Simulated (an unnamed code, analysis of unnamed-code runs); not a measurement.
# La2O3(110): segregation of N_O, part 2 of 3

How does the energy of N_O change with depth under the (110) face of La2O3? Model: a cell of 120 host atoms with 1 O taken out and 1 N put in, a symmetric slab with vacuum.

unnamed code; plane-wave PAW DFT, PBEsol; a slab with vacuum, neutral defects.

So far. Step 2 (The clean slab): On a dense mesh the slab's energy differs by under 1 meV an atom, so the sampling is kept; the layers are compared at one sampling, where most of this error should cancel, which was not tested. Step 3 (Does the supercell reconstruct?): Atoms end at most 0.01 Å from the small cell's positions, so the small cell's structure is at least a local minimum.

## 4. The defect, layer by layer

Level of this step: plane-wave PAW DFT, PBEsol, periodic cell with vacuum; relaxation of a neutral defect in a slab; PAW set soft_1 (unnamed code).

Each layer's defect is relaxed from random displacements. Layer 1 is shown in full.

The input, layer1_M1.relax/input.yaml:

```yaml
crystal:
  lattice:
    - [12.223908, 0.0, 0.0]
    - [0.0, 13.616614, 0.0]
    - [0.0, 0.0, 23.0]
  atoms:
    - { symbol: La, position: [0.37875434, 0.16707772, 0.3678105] }
    - { symbol: La, position: [0.3739648, 0.41170852, 0.29534107] }
    - { symbol: La, position: [0.1201642, 0.33276834, 0.37096808] }
    - { symbol: La, position: [0.13511375, 0.07568694, 0.29179692] }
    - { symbol: La, position: [0.37494221, 0.16668483, 0.53891421] }
    - { symbol: La, position: [0.37485449, 0.41669432, 0.46049465] }
    - { symbol: La, position: [0.12321661, 0.33388076, 0.54072634] }
    - { symbol: La, position: [0.12327528, 0.08385966, 0.45870685] }
    - { symbol: La, position: [0.37429597, 0.16149227, 0.70412898] }
    - { symbol: La, position: [0.37882471, 0.41697809, 0.63162093] }
    - { symbol: La, position: [0.13495104, 0.32622731, 0.70769671] }
    - { symbol: La, position: [0.12034434, 0.08273692, 0.62847076] }
    - { symbol: O, position: [0.17712946, 0.16189426, 0.37056274] }
    - { symbol: O, position: [0.18346121, 0.41881749, 0.28803632] }
    - { symbol: O, position: [0.31662121, 0.33524295, 0.37583417] }
    - { symbol: O, position: [0.31935191, 0.07713268, 0.28674064] }
    - { symbol: O, position: [-0.01228285, 0.26501271, 0.30714579] }
    - { symbol: O, position: [0.00197248, -0.00304062, 0.36444023] }
    - { symbol: O, position: [0.17588302, 0.16907746, 0.54054752] }
    - { symbol: O, position: [0.1757555, 0.41908765, 0.45890037] }
    - { symbol: O, position: [0.32319295, 0.33264105, 0.54302492] }
    - { symbol: O, position: [0.32325111, 0.0826488, 0.45637389] }
    - { symbol: O, position: [0.00065468, 0.25071526, 0.45975162] }
    - { symbol: O, position: [0.00080784, 0.00075371, 0.53966993] }
    - { symbol: O, position: [0.18386394, 0.16850523, 0.71150395] }
    - { symbol: O, position: [0.17728773, 0.41187588, 0.62881403] }
    - { symbol: O, position: [0.31918336, 0.32761417, 0.71287898] }
    - { symbol: O, position: [0.31686391, 0.08518194, 0.62362123] }
    - { symbol: O, position: [0.00144499, 0.24729822, 0.63499327] }
    - { symbol: O, position: [-0.01196112, 0.01483116, 0.6923644] }
    - { symbol: La, position: [0.37874367, 0.66672542, 0.36800997] }
    - { symbol: La, position: [0.37452113, 0.91110223, 0.2953363] }
    - { symbol: La, position: [0.12051654, 0.83260539, 0.37110706] }
    - { symbol: La, position: [0.13462986, 0.57658582, 0.29189767] }
    - { symbol: La, position: [0.37491834, 0.66668613, 0.53911877] }
    - { symbol: La, position: [0.37501761, 0.91664395, 0.46063479] }
    - { symbol: La, position: [0.12321737, 0.83392695, 0.54078836] }
    - { symbol: La, position: [0.12314117, 0.58389265, 0.45898216] }
    - { symbol: La, position: [0.3742711, 0.66137829, 0.70435695] }
    - { symbol: La, position: [0.37871302, 0.91691926, 0.63173094] }
    - { symbol: La, position: [0.13488306, 0.82609888, 0.70780813] }
    - { symbol: La, position: [0.12034857, 0.58270301, 0.62864005] }
    - { symbol: O, position: [0.1772024, 0.66181717, 0.37091347] }
    - { symbol: O, position: [0.18414434, 0.91803703, 0.2879026] }
    - { symbol: O, position: [0.31714109, 0.83511541, 0.37589819] }
    - { symbol: O, position: [0.31882075, 0.57786754, 0.28666918] }
    - { symbol: O, position: [-0.01146692, 0.76416605, 0.30728389] }
    - { symbol: O, position: [0.0009001, 0.49738032, 0.3646345] }
    - { symbol: O, position: [0.17586087, 0.66912683, 0.5407798] }
    - { symbol: O, position: [0.17603414, 0.91906841, 0.45895602] }
    - { symbol: O, position: [0.32318248, 0.832679, 0.54315371] }
    - { symbol: O, position: [0.32309766, 0.58264232, 0.45666251] }
    - { symbol: O, position: [0.00082163, 0.75080144, 0.46000097] }
    - { symbol: O, position: [0.00078342, 0.50069474, 0.53982169] }
[... 6 lines left out ...]
    - { symbol: La, position: [0.87871077, 0.16704876, 0.36784881] }
    - { symbol: La, position: [0.87410412, 0.41168032, 0.29537707] }
    - { symbol: La, position: [0.6201562, 0.33279412, 0.37092495] }
    - { symbol: La, position: [0.63520453, 0.07556468, 0.29176906] }
    - { symbol: La, position: [0.87486927, 0.16674603, 0.5389124] }
    - { symbol: La, position: [0.87479746, 0.41675702, 0.46051834] }
[... 28 lines left out ...]
    - { symbol: La, position: [0.8749147, 0.666795, 0.53915191] }
    - { symbol: La, position: [0.87499001, 0.91671419, 0.46060668] }
    - { symbol: La, position: [0.6232041, 0.83399603, 0.54078874] }
    - { symbol: La, position: [0.62313596, 0.58398452, 0.45900232] }
    - { symbol: La, position: [0.87439959, 0.66133909, 0.70433654] }
    - { symbol: La, position: [0.87874888, 0.9169235, 0.63169151] }
    - { symbol: La, position: [0.63502553, 0.82602075, 0.70782023] }
    - { symbol: La, position: [0.62036427, 0.5827417, 0.62868583] }
[... 9 lines left out ...]
    - { symbol: O, position: [0.82303456, 0.58270831, 0.45670763] }
    - { symbol: O, position: [0.50085527, 0.75075723, 0.45999426] }
    - { symbol: O, position: [0.50074804, 0.50078589, 0.53986215] }
    - { symbol: O, position: [0.68402863, 0.66834303, 0.71178721] }
    - { symbol: O, position: [0.6771788, 0.91188386, 0.6289629] }
    - { symbol: O, position: [0.81927928, 0.82740862, 0.71289761] }
    - { symbol: O, position: [0.81694901, 0.58519803, 0.62383017] }
    - { symbol: O, position: [0.50158751, 0.74715639, 0.63532165] }
    - { symbol: "N", position: [0.48808836, 0.51471206, 0.69246328] }
basis:
  ecutwfc: 420
  xc_grid: 2
hamiltonian:
  xc: pbesol
  pseudopotentials: { kind: paw, paw: { folder: soft_1 }, xc_functional: pbe }
kpoints:
  mp_grid: { grid: [2, 2, 1] }
magnetization:
  spin_polarized: true
  initial_magnetization: 1
  spin_locking: { lock_magnetization: hard }
scf:
  occupations: { method: fermi_dirac, width: 0.01 }
  max_iter: 80
output:
  forces: true
relax:
  f_tol: 0.03
  max_steps: 90
  random_displacement: { amplitude: 0.05, seed: 7699 }
```

Run with:

```bash
> dft run input.yaml --threads 32 --pin off --max-ram 84787MiB --backend cuda --events-out ev --progress --plain --runs-dir out --max-vram 78GiB
```

Numbers of over 12 decimals in the logs are rounded to 6 here.

Output:

```text
[...]
Crystal: 120 atoms, lattice volume = 3828.309 Å³
Basis set: ecut = 420 eV, 74873 PW (Γ), exchange–correlation on 180×192×320 points (8 copies of the dense FFT grid, shifted against one another)
Bands: 600, of which v1, the nominal top of the filled ones, is band 480 counted from 1 (479 counted from 0)
Symmetry: 1 space group operations
k-points: 4
[...]
Starting moments: Σ|m| = 1 μB on 120 of 120 sites
[...]
SCF iter   1: F=—  HF=-336320.319797 eV  |F-HF|=—  |Δ(HF+E_count)|=         —  Δρ=5.55e-2 (↑5.52e-2 ↓5.55e-2)  dr2=6.12e2  dr2_m=6.72e-1  M=1.000 μB ∫|m|=1.095 μB  β_m=0.30  ethr=3.10e-3  ⟨swp⟩=7.5  Hψ=25400  notcnv=0  defer=618
[...]
spin=Collinear: Resta preconditioning applied to the charge; magnetization (m = ρ↑ − ρ↓) channel mixes plain (no charge-response kernel on spin).
SCF iter   2: F=—  HF=-336175.255369 eV  |F-HF|=—  |Δ(HF+E_count)|=    1.45e2  Δρ=1.56e-2 (↑1.55e-2 ↓1.56e-2)  dr2=7.25e1  dr2_m=2.18e-1  M=1.000 μB ∫|m|=1.087 μB  β_m=0.35  ethr=3.10e-3  ⟨swp⟩=4.1  Hψ=11035  notcnv=0  defer=896
[...]
SCF iter  35: F=-336153.787368 eV  HF=-336153.787368 eV  |F-HF|=9.98e-8  |Δ(HF+E_count)|=   1.36e-6  Δρ=2.83e-6 (↑7.84e-7 ↓2.83e-6)  dr2=2.39e-7  dr2_m=6.70e-8  M=1.000 μB ∫|m|=1.115 μB  ethr=3.20e-10  ⟨swp⟩=3.5  Hψ=11806  notcnv=0
at 5 of the mixer's solves, the last at iteration 23, it left a direction of its history that read negative out of its fit and stepped the other way along it
SCF 1 converged in 35 iterations: F = -336153.787368 eV  dr2 = 2.39e-7
[...]
relax step   1: F+E_penalty+E_count = -336153.78736803 eV  Δ(F+E_penalty+E_count) = +0.000e0 eV  max|allowed force component| = 1.052e0 eV/Å  Δτ_max = 0.0000 Å  (35 SCF iters, dr2 threshold 2.25e-5 eV, accepted)
[...]
relax step   3: F+E_penalty+E_count = -336155.14605350 eV  Δ(F+E_penalty+E_count) = -1.359e0 eV  max|allowed force component| = 3.973e-1 eV/Å  Δτ_max = 0.0967 Å  (14 SCF iters, accepted)
[...]
relax step   9: F+E_penalty+E_count = -336155.41244542 eV  Δ(F+E_penalty+E_count) = -4.328e-3 eV  max|allowed force component| = 5.181e-2 eV/Å  Δτ_max = 0.0344 Å  (11 SCF iters, accepted)
[...]
relax step  15: F+E_penalty+E_count = -336155.43756545 eV  Δ(F+E_penalty+E_count) = -2.729e-3 eV  max|allowed force component| = 3.933e-2 eV/Å  Δτ_max = 0.0146 Å  (7 SCF iters, dr2 threshold 2.63e-6 eV, accepted)
[...]
SCF 17 converged in 9 iterations: F = -336155.441609 eV  dr2 = 1.91e-8
[...]
- { symbol: La, position: [0.621563, 0.333046, 0.370827] }
    - { symbol: La, position: [0.634830, 0.077310, 0.292414] }
    - { symbol: La, position: [0.876622, 0.166296, 0.541024] }
    - { symbol: La, position: [0.875816, 0.417326, 0.460331] }
    - { symbol: La, position: [0.624619, 0.333558, 0.540306] }
    - { symbol: La, position: [0.623456, 0.085345, 0.460837] }
    - { symbol: La, position: [0.870697, 0.171378, 0.707202] }
    - { symbol: La, position: [0.879380, 0.419743, 0.629873] }
    - { symbol: La, position: [0.629810, 0.332784, 0.706286] }
    - { symbol: La, position: [0.622516, 0.084489, 0.631888] }
    - { symbol: O, position: [0.676487, 0.161771, 0.371993] }
    - { symbol: O, position: [0.686865, 0.416417, 0.287343] }
    - { symbol: O, position: [0.818197, 0.334743, 0.375786] }
    - { symbol: O, position: [0.818779, 0.079026, 0.287351] }
    - { symbol: O, position: [0.488662, 0.264993, 0.307656] }
    - { symbol: O, position: [0.498485, -0.002418, 0.364063] }
    - { symbol: O, position: [0.678584, 0.167944, 0.543764] }
    - { symbol: O, position: [0.676772, 0.419027, 0.458526] }
    - { symbol: O, position: [0.824576, 0.331780, 0.542249] }
    - { symbol: O, position: [0.822835, 0.083375, 0.458234] }
    - { symbol: O, position: [0.502377, 0.250695, 0.462421] }
    - { symbol: O, position: [0.497511, 0.003994, 0.539866] }
    - { symbol: O, position: [0.687282, 0.171286, 0.713516] }
    - { symbol: O, position: [0.681156, 0.412975, 0.626652] }
[...]
- { symbol: La, position: [0.879315, 0.667441, 0.367432] }
    - { symbol: La, position: [0.874209, 0.912893, 0.295611] }
    - { symbol: La, position: [0.619905, 0.832786, 0.370467] }
    - { symbol: La, position: [0.637660, 0.573973, 0.290774] }
[...]
- { symbol: La, position: [0.623299, 0.584142, 0.456773] }
    - { symbol: La, position: [0.868585, 0.660750, 0.704138] }
    - { symbol: La, position: [0.875396, 0.912212, 0.632360] }
    - { symbol: La, position: [0.626728, 0.823619, 0.706185] }
    - { symbol: La, position: [0.618413, 0.581894, 0.625115] }
[...]
- { symbol: O, position: [0.674359, 0.664245, 0.710677] }
    - { symbol: O, position: [0.672004, 0.912585, 0.628307] }
    - { symbol: O, position: [0.809326, 0.824698, 0.712462] }
    - { symbol: O, position: [0.813291, 0.586845, 0.622582] }
    - { symbol: O, position: [0.500808, 0.747492, 0.631717] }
    - { symbol: N, position: [0.493359, 0.494306, 0.697864] }
```

Elapsed: 1.9 min, on 1 × NVIDIA GB200 with 32 threads of Arm Neoverse V2, shared host; peak memory 2.5 GiB; 10 min of CPU time.

Relaxation path:

| step | energy less that of the first step (eV) | largest force component (eV/Å) |
| --- | --- | --- |
| 1 | 0.0000 | 1.0524 |
| 2 | 1.3689 | 2.1589 |
| 3 | -1.3587 | 0.3973 |
| 4 | -1.5314 | 0.1563 |
| 5 | -1.5895 | 0.0929 |
| 6 | -1.6096 | 0.1324 |
| 7 | -1.6208 | 0.0954 |
| 8 | -1.6180 | 0.1115 |
| 9 | -1.6251 | 0.0518 |
| 10 | -1.6277 | 0.0559 |
| 11 | -1.6327 | 0.0825 |
| 12 | -1.6215 | 0.2132 |
| 13 | -1.6427 | 0.0474 |
| 14 | -1.6475 | 0.0893 |
| 15 | -1.6502 | 0.0393 |
| 16 | -1.6529 | 0.0411 |
| 17 | -1.6542 | 0.0240 |

Relaxation steps 2, 8, 12 were tried and not accepted.

The atoms that moved most (Å, from the sites as typed, ahead of the random displacement, the mean shift of all atoms taken out):

| atom | dx | dy | dz | length |
| --- | --- | --- | --- | --- |
| O30 | 0.290 | -0.498 | -0.007 | 0.577 |
| N120 | 0.067 | -0.277 | 0.122 | 0.310 |
| O88 | 0.107 | -0.007 | 0.116 | 0.158 |
| La69 | -0.042 | 0.135 | 0.068 | 0.157 |
| O56 | 0.109 | -0.008 | -0.113 | 0.157 |
| La41 | -0.035 | 0.128 | -0.063 | 0.147 |
| O115 | -0.116 | -0.055 | -0.028 | 0.132 |
| O25 | -0.113 | -0.053 | 0.033 | 0.129 |

Neighbours of N120 at the end:

| atom | distance (Å) |
| --- | --- |
| La10 | 2.305 |
| La102 | 2.561 |
| La71 | 2.767 |
| La39 | 2.798 |
| O58 | 2.970 |
| O86 | 3.030 |
| O115 | 3.215 |
| O27 | 3.249 |

All relaxations:

| layer | depth (Å) | moment (μB) | outcome | structures computed | largest displacement from the input (Å) | time |
| --- | --- | --- | --- | --- | --- | --- |
| 1 | 0.47 | 1 | converged | 17 | 0.58 | 1.9 min |
| 2 | 2.05 | 1 | converged | 10 | 0.24 | 59 s |
| 3 | 3.98 | 1 | converged | 9 | 0.05 | 65 s |

The relaxation ends 14 meV an atom lower than the displaced start, with a largest force component of 0.024 eV/Å.

[end of part 2 of 3]

[Logs are printed without paths, hosts, clocks, repeated set-up lines and the standing remarks that a program may print on its own settings, such as how far it seeks lower states.]

[Hosts, paths, dates, database ids (printed as entryN), source tags and the programs' standing remarks are cut or masked in the printed files.]

[Maps of the electrostatic potential energy from the unnamed code leave out the sawtooth potential of an applied field or a dipole correction, so their vacuum need not be flat.]
